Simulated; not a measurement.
# Band gap of CrPbO4 (Crocoite) from density functionals to GW, part 2 of 2

Aim: the gap of CrPbO4 (Crocoite) at several levels of theory on one structure, with the time that each takes.

Density functionals, hybrids and G0W0, plane waves, PAW. Known limits of the many-body steps: finite bands, screening cutoff and k mesh; no spin-orbit coupling in G0W0; no spin polarisation; screening cutoff under 40 eV in some runs.

So far. Step 8 (G0W0@HSE06, 2×2×2 mesh, 427 empty bands, screening to …): Over all 8 irreducible mesh points the G0W0 gap is 3.843 eV, from k = (-0.500, 0.000, -0.500) to k = (-0.500, 0.000, 0.000). The HSE06 gap of this run on the mesh is 2.832 eV. The two states that bound the G0W0 gap lie that far apart at the start, so the correction of the gap is 3.843 − 2.832 = +1.011 eV.

In doubt: masses and optical values from hybrid runs of this build are listed as unsure (step 8), which bears on the screening that GW takes from such a start.

### 10. The ladder

Each gap is the least one over the points named; times are wall times on shared hosts, not benchmarks. A G0W0 time includes the run's own self-consistent start. Runs with listed points see these and the mesh alone, so an edge that moves elsewhere is missed. Rows marked * are further runs, not shown as steps, whose inputs differ from the G0W0 step on the same start in the columns given; solver thresholds can differ too. Rows marked ? have an edge level that the program doubts.

```
      level   mesh       files, cutoff  bands summed, screening                         points  gap (eV)              valence top       conduction bottom  least direct gap (eV)   time
        LDA  4×4×4  soft_2 PAW, 420 eV                        -                  mesh and path     1.750   (-0.500, 0.000, 0.250)  (-0.500, 0.000, 0.000)                  1.834    4 s
    LDA+SOC  4×4×4  soft_2 PAW, 420 eV                        -         mesh and listed points     1.677   (-0.500, 0.000, 0.250)  (-0.500, 0.000, 0.000)                  1.760  4.8 s
     r2SCAN  4×4×4  soft_2 PAW, 500 eV                        -         mesh and listed points     1.983   (-0.500, 0.000, 0.250)  (-0.500, 0.000, 0.000)                  2.060  3.6 s
      HSE06  4×2×2  soft_2 PAW, 420 eV                        -         mesh and listed points     2.758   (-0.500, 0.000, 0.250)  (-0.500, 0.000, 0.000)                  2.845   25 s
       PBE0  4×2×2  soft_2 PAW, 420 eV                        -         mesh and listed points     3.462   (-0.500, 0.000, 0.250)  (-0.500, 0.000, 0.000)                  3.549   25 s
  G0W0@LDA*  2×2×2  soft_2 PAW, 420 eV               255, 33 eV  all 8 irreducible mesh points     3.840  (-0.500, 0.000, -0.500)  (-0.500, 0.000, 0.000)                  3.913  4.2 s
 G0W0@LDA*?  2×2×2  soft_2 PAW, 420 eV               531, 66 eV  all 8 irreducible mesh points     3.560  (-0.500, 0.000, -0.500)  (-0.500, 0.000, 0.000)                  3.638  7.2 s
   G0W0@LDA  2×2×2  soft_2 PAW, 420 eV             1022, 110 eV  all 8 irreducible mesh points     3.471  (-0.500, 0.000, -0.500)  (-0.500, 0.000, 0.000)                  3.550   16 s
 G0W0@HSE06  2×2×2  soft_2 PAW, 420 eV               531, 66 eV  all 8 irreducible mesh points     3.843  (-0.500, 0.000, -0.500)  (-0.500, 0.000, 0.000)                  3.911   39 s
G0W0@r2SCAN  2×2×2  soft_2 PAW, 500 eV               531, 66 eV  all 8 irreducible mesh points     3.579  (-0.500, 0.000, -0.500)  (-0.500, 0.000, 0.000)                  3.656   10 s
```

Computed less measured, in eV, for the reports listed at the start; nothing is added to the computed values:

```
                                           row  computed (eV)  2.3 eV (2011)
                                      LDA, gap          1.750         −0.550
                                  LDA+SOC, gap          1.677         −0.623
                                   r2SCAN, gap          1.983         −0.317
                                    HSE06, gap          2.758         +0.458
                                     PBE0, gap          3.462         +1.162
             G0W0@LDA (1022 bands, 2×2×2), gap          3.471         +1.171
                               G0W0@HSE06, gap          3.843         +1.543
                              G0W0@r2SCAN, gap          3.579         +1.279
G0W0@LDA (1022 bands, 2×2×2), least direct gap          3.550         +1.250
                  G0W0@HSE06, least direct gap          3.911         +1.611
                 G0W0@r2SCAN, least direct gap          3.656         +1.356
```

### 11. Results

```
LDA, over mesh and path                                          : 1.750 eV
LDA+SOC, over mesh and listed points                             : 1.677 eV
r2SCAN, over mesh and listed points                              : 1.983 eV
HSE06, over mesh and listed points                               : 2.758 eV
PBE0, over mesh and listed points                                : 3.462 eV
G0W0@LDA (1022 bands, 2×2×2), over all 8 irreducible mesh points : 3.471 eV
G0W0@HSE06, over all 8 irreducible mesh points                   : 3.843 eV
G0W0@r2SCAN, over all 8 irreducible mesh points                  : 3.579 eV
known limits                                                     : finite bands, screening cutoff and k mesh; no spin-orbit coupling in G0W0; no spin polarisation; screening cutoff under 40 eV in some runs
```

The rows run from 1.677 eV (LDA+SOC) to 3.843 eV (G0W0@HSE06). They differ in mesh, plane-wave cutoff, bands and screening cutoff of G0W0 and the points over which the gap was sought as well as in level, so only pairs that share these are like for like. LDA+SOC against LDA: 1.677 − 1.750 = −0.073 eV, with the same mesh, set of files (read in its fully relativistic form for the spin-orbit run) and cutoff, and both edges at the same k points. The spin-orbit run sees mesh and listed points alone, so its gap is an upper bound: the coupling can move an edge off these points, and the change over the zone, its sign included where it is small, is not known. PBE0 against HSE06: 3.462 − 2.758 = +0.704 eV, with the same mesh, files and cutoff, and both edges at the same k points. G0W0@HSE06 against G0W0@LDA with 531 bands: 3.843 − 3.560 = +0.283 eV, with the same mesh, files and cutoffs, and both edges at the same k points. The program doubts an edge level of G0W0@LDA with 531 bands (2×2×2, soft_2 PAW). G0W0@LDA (1022 bands, 2×2×2) moves the gap of its own start on the mesh by 3.471 − 1.794 = +1.677 eV, between the same two levels. Over mesh and path, LDA puts the valence top at k = (-0.500, 0.000, 0.250), where no G0W0 correction was computed. The G0W0 gap over the whole zone is therefore not known from this run; at its settings it can only be equal to or under the 3.471 eV found, and no correction is carried over from another point. For the start itself the gap is 1.750 eV over mesh and path and 1.794 eV on the mesh of the G0W0 run, in runs that differ in mesh (4×4×4 and 2×2×2). G0W0@HSE06 moves the gap of its own start on the mesh by 3.843 − 2.832 = +1.011 eV, between the same two levels. Over mesh and listed points, HSE06 puts the valence top at k = (-0.500, 0.000, 0.250), where no G0W0 correction was computed. The G0W0 gap over the whole zone is therefore not known from this run; at its settings it can only be equal to or under the 3.843 eV found, and no correction is carried over from another point. For the start itself the gap is 2.758 eV over mesh and listed points and 2.832 eV on the mesh of the G0W0 run, in runs that differ in mesh (4×2×2 and 2×2×2). G0W0@r2SCAN moves the gap of its own start on the mesh by 3.579 − 2.036 = +1.543 eV, between the same two levels. Over mesh and listed points, r2SCAN puts the valence top at k = (-0.500, 0.000, 0.250), where no G0W0 correction was computed. The G0W0 gap over the whole zone is therefore not known from this run; at its settings it can only be equal to or under the 3.579 eV found, and no correction is carried over from another point. For the start itself the gap is 1.983 eV over mesh and listed points and 2.036 eV on the mesh of the G0W0 run, in runs that differ in mesh (4×4×4 and 2×2×2). What spin-orbit coupling does to the G0W0 levels was not computed, so no sum with the G0W0 gap is formed. Against experiment, G0W0@LDA (1022 bands, 2×2×2) at 3.471 eV lies +1.171 eV from 2.3 eV (2011). The differences hold parts that these runs do not separate: finite bands, cutoffs and mesh, points of the zone that were not corrected, the start of G0W0, spin-orbit coupling missing from it, static nuclei, no electron-hole attraction, and what each experiment reads as the gap. How much each gives is not known from the steps shown. For G0W0@LDA: from 255 bands and 33 eV to 1022 bands and 110 eV the gap moves by 3.471 − 3.840 = −0.369 eV (rung by rung 3.840, 3.560, 3.471 eV); bands and screening cutoff rise together, so their parts are not told apart. An edge row is in doubt in the run with 531 bands, so no limit is drawn and it is not known. The other G0W0 rows are shown at one basis each (531 bands), so their distance from the limit is not known here. For G0W0@LDA (1022 bands, 2×2×2): the program marks 27 of the 64 corrected levels as in doubt (energies apart), neither edge state among them. For G0W0@r2SCAN: the program marks 31 of the 64 corrected levels as in doubt (energies apart), neither edge state among them. The G0W0 runs are scalar-relativistic. The runs have no spin polarisation, and the cell holds Cr; whether a magnetic state lies lower is not shown here. Where d states form a band edge, one-shot GW is known to depend on its start; the orbital character of the edges was not analysed here. No pair of G0W0 runs that differ in the mesh alone is shown (2×2×2 is a supercell whose nearest images lie 14 Å apart), so the error from the mesh is not known here. G0W0@LDA runs of this series with other atomic data on the same mesh, not shown as steps, give 3.438 eV (hard PAW, 930 eV, 547 bands, screening to 66 eV; the table's row with the same empty bands and screening cutoff has 3.560 eV); where bands and cutoffs differ too, the part of the files is not isolated. The program doubts an edge level of G0W0@LDA with 547 bands (2×2×2, hard PAW). A screening cutoff under 40 eV is crude: G0W0@LDA with 255 bands at 33 eV.

Wall times in the study that this comes from, which may hold more runs than are used here (CrPbO4, 24 atoms), all on 1 × NVIDIA GB200 (shared by up to 2 runs) with 24 threads of Arm Neoverse V2, shared host:

| run | level | k-mesh | cutoff | empty bands | screening cutoff | frequencies | wall time |
| --- | --- | --- | --- | --- | --- | --- | --- |
| SCF and bands | LDA | 4×4×4 | 420 eV | – | – | – | 4 s |
| G0W0 | LDA | 2×2×2 | 420 eV | 918 | 110 eV | contour deformation | 16 s |
| SCF and bands | HSE06 | 4×2×2 | 420 eV | – | – | – | 25 s |
| SCF and bands | r2SCAN | 4×4×4 | 500 eV | – | – | – | 3.6 s |
| SCF and bands | LDA, spin-orbit | 4×4×4 | 420 eV | – | – | – | 4.8 s |
| G0W0 | LDA | 2×2×2 | 420 eV | 151 | 33 eV | contour deformation | 4.2 s |
| G0W0 | LDA | 2×2×2 | 420 eV | 427 | 66 eV | contour deformation | 7.2 s |
| G0W0 | HSE06 | 2×2×2 | 420 eV | 427 | 66 eV | contour deformation | 39 s |
| G0W0 | LDA | 2×2×2 | 930 eV | 427 | 66 eV | contour deformation | 16 s |
| SCF and bands | PBE0 | 4×2×2 | 420 eV | – | – | – | 25 s |
| G0W0 | r2SCAN | 2×2×2 | 500 eV | 427 | 66 eV | contour deformation | 10 s |

[Paths, hosts, dates, memory and timing lines, banners, echoed tables and standing remarks are left out of the program output.]

[Logs are printed without paths, hosts, clocks, repeated set-up lines and the standing remarks that a program may print on its own settings, such as how far it seeks lower states.]

[Runs of the session that timed out or met a known fault of the program may be left out.]

[Cells called generated may have been cut or substituted from an entry of the Crystallography Open Database or the Materials Project.]

[Hosts, paths, dates, database ids (printed as entryN), source tags and the programs' standing remarks are cut or masked in the printed files.]

[Where an RPA ε∞ is given, it is that of the G0W0 mesh and is not shown converged in it. Names of k-points follow the symmetry that the program found, which can be lower than the space group named. Band edges on a path are those of the sampled points; other points can move an edge, and change direct to indirect where valleys lie close.]

[Hybrid gaps are those of their k-mesh and are not shown converged in it.]
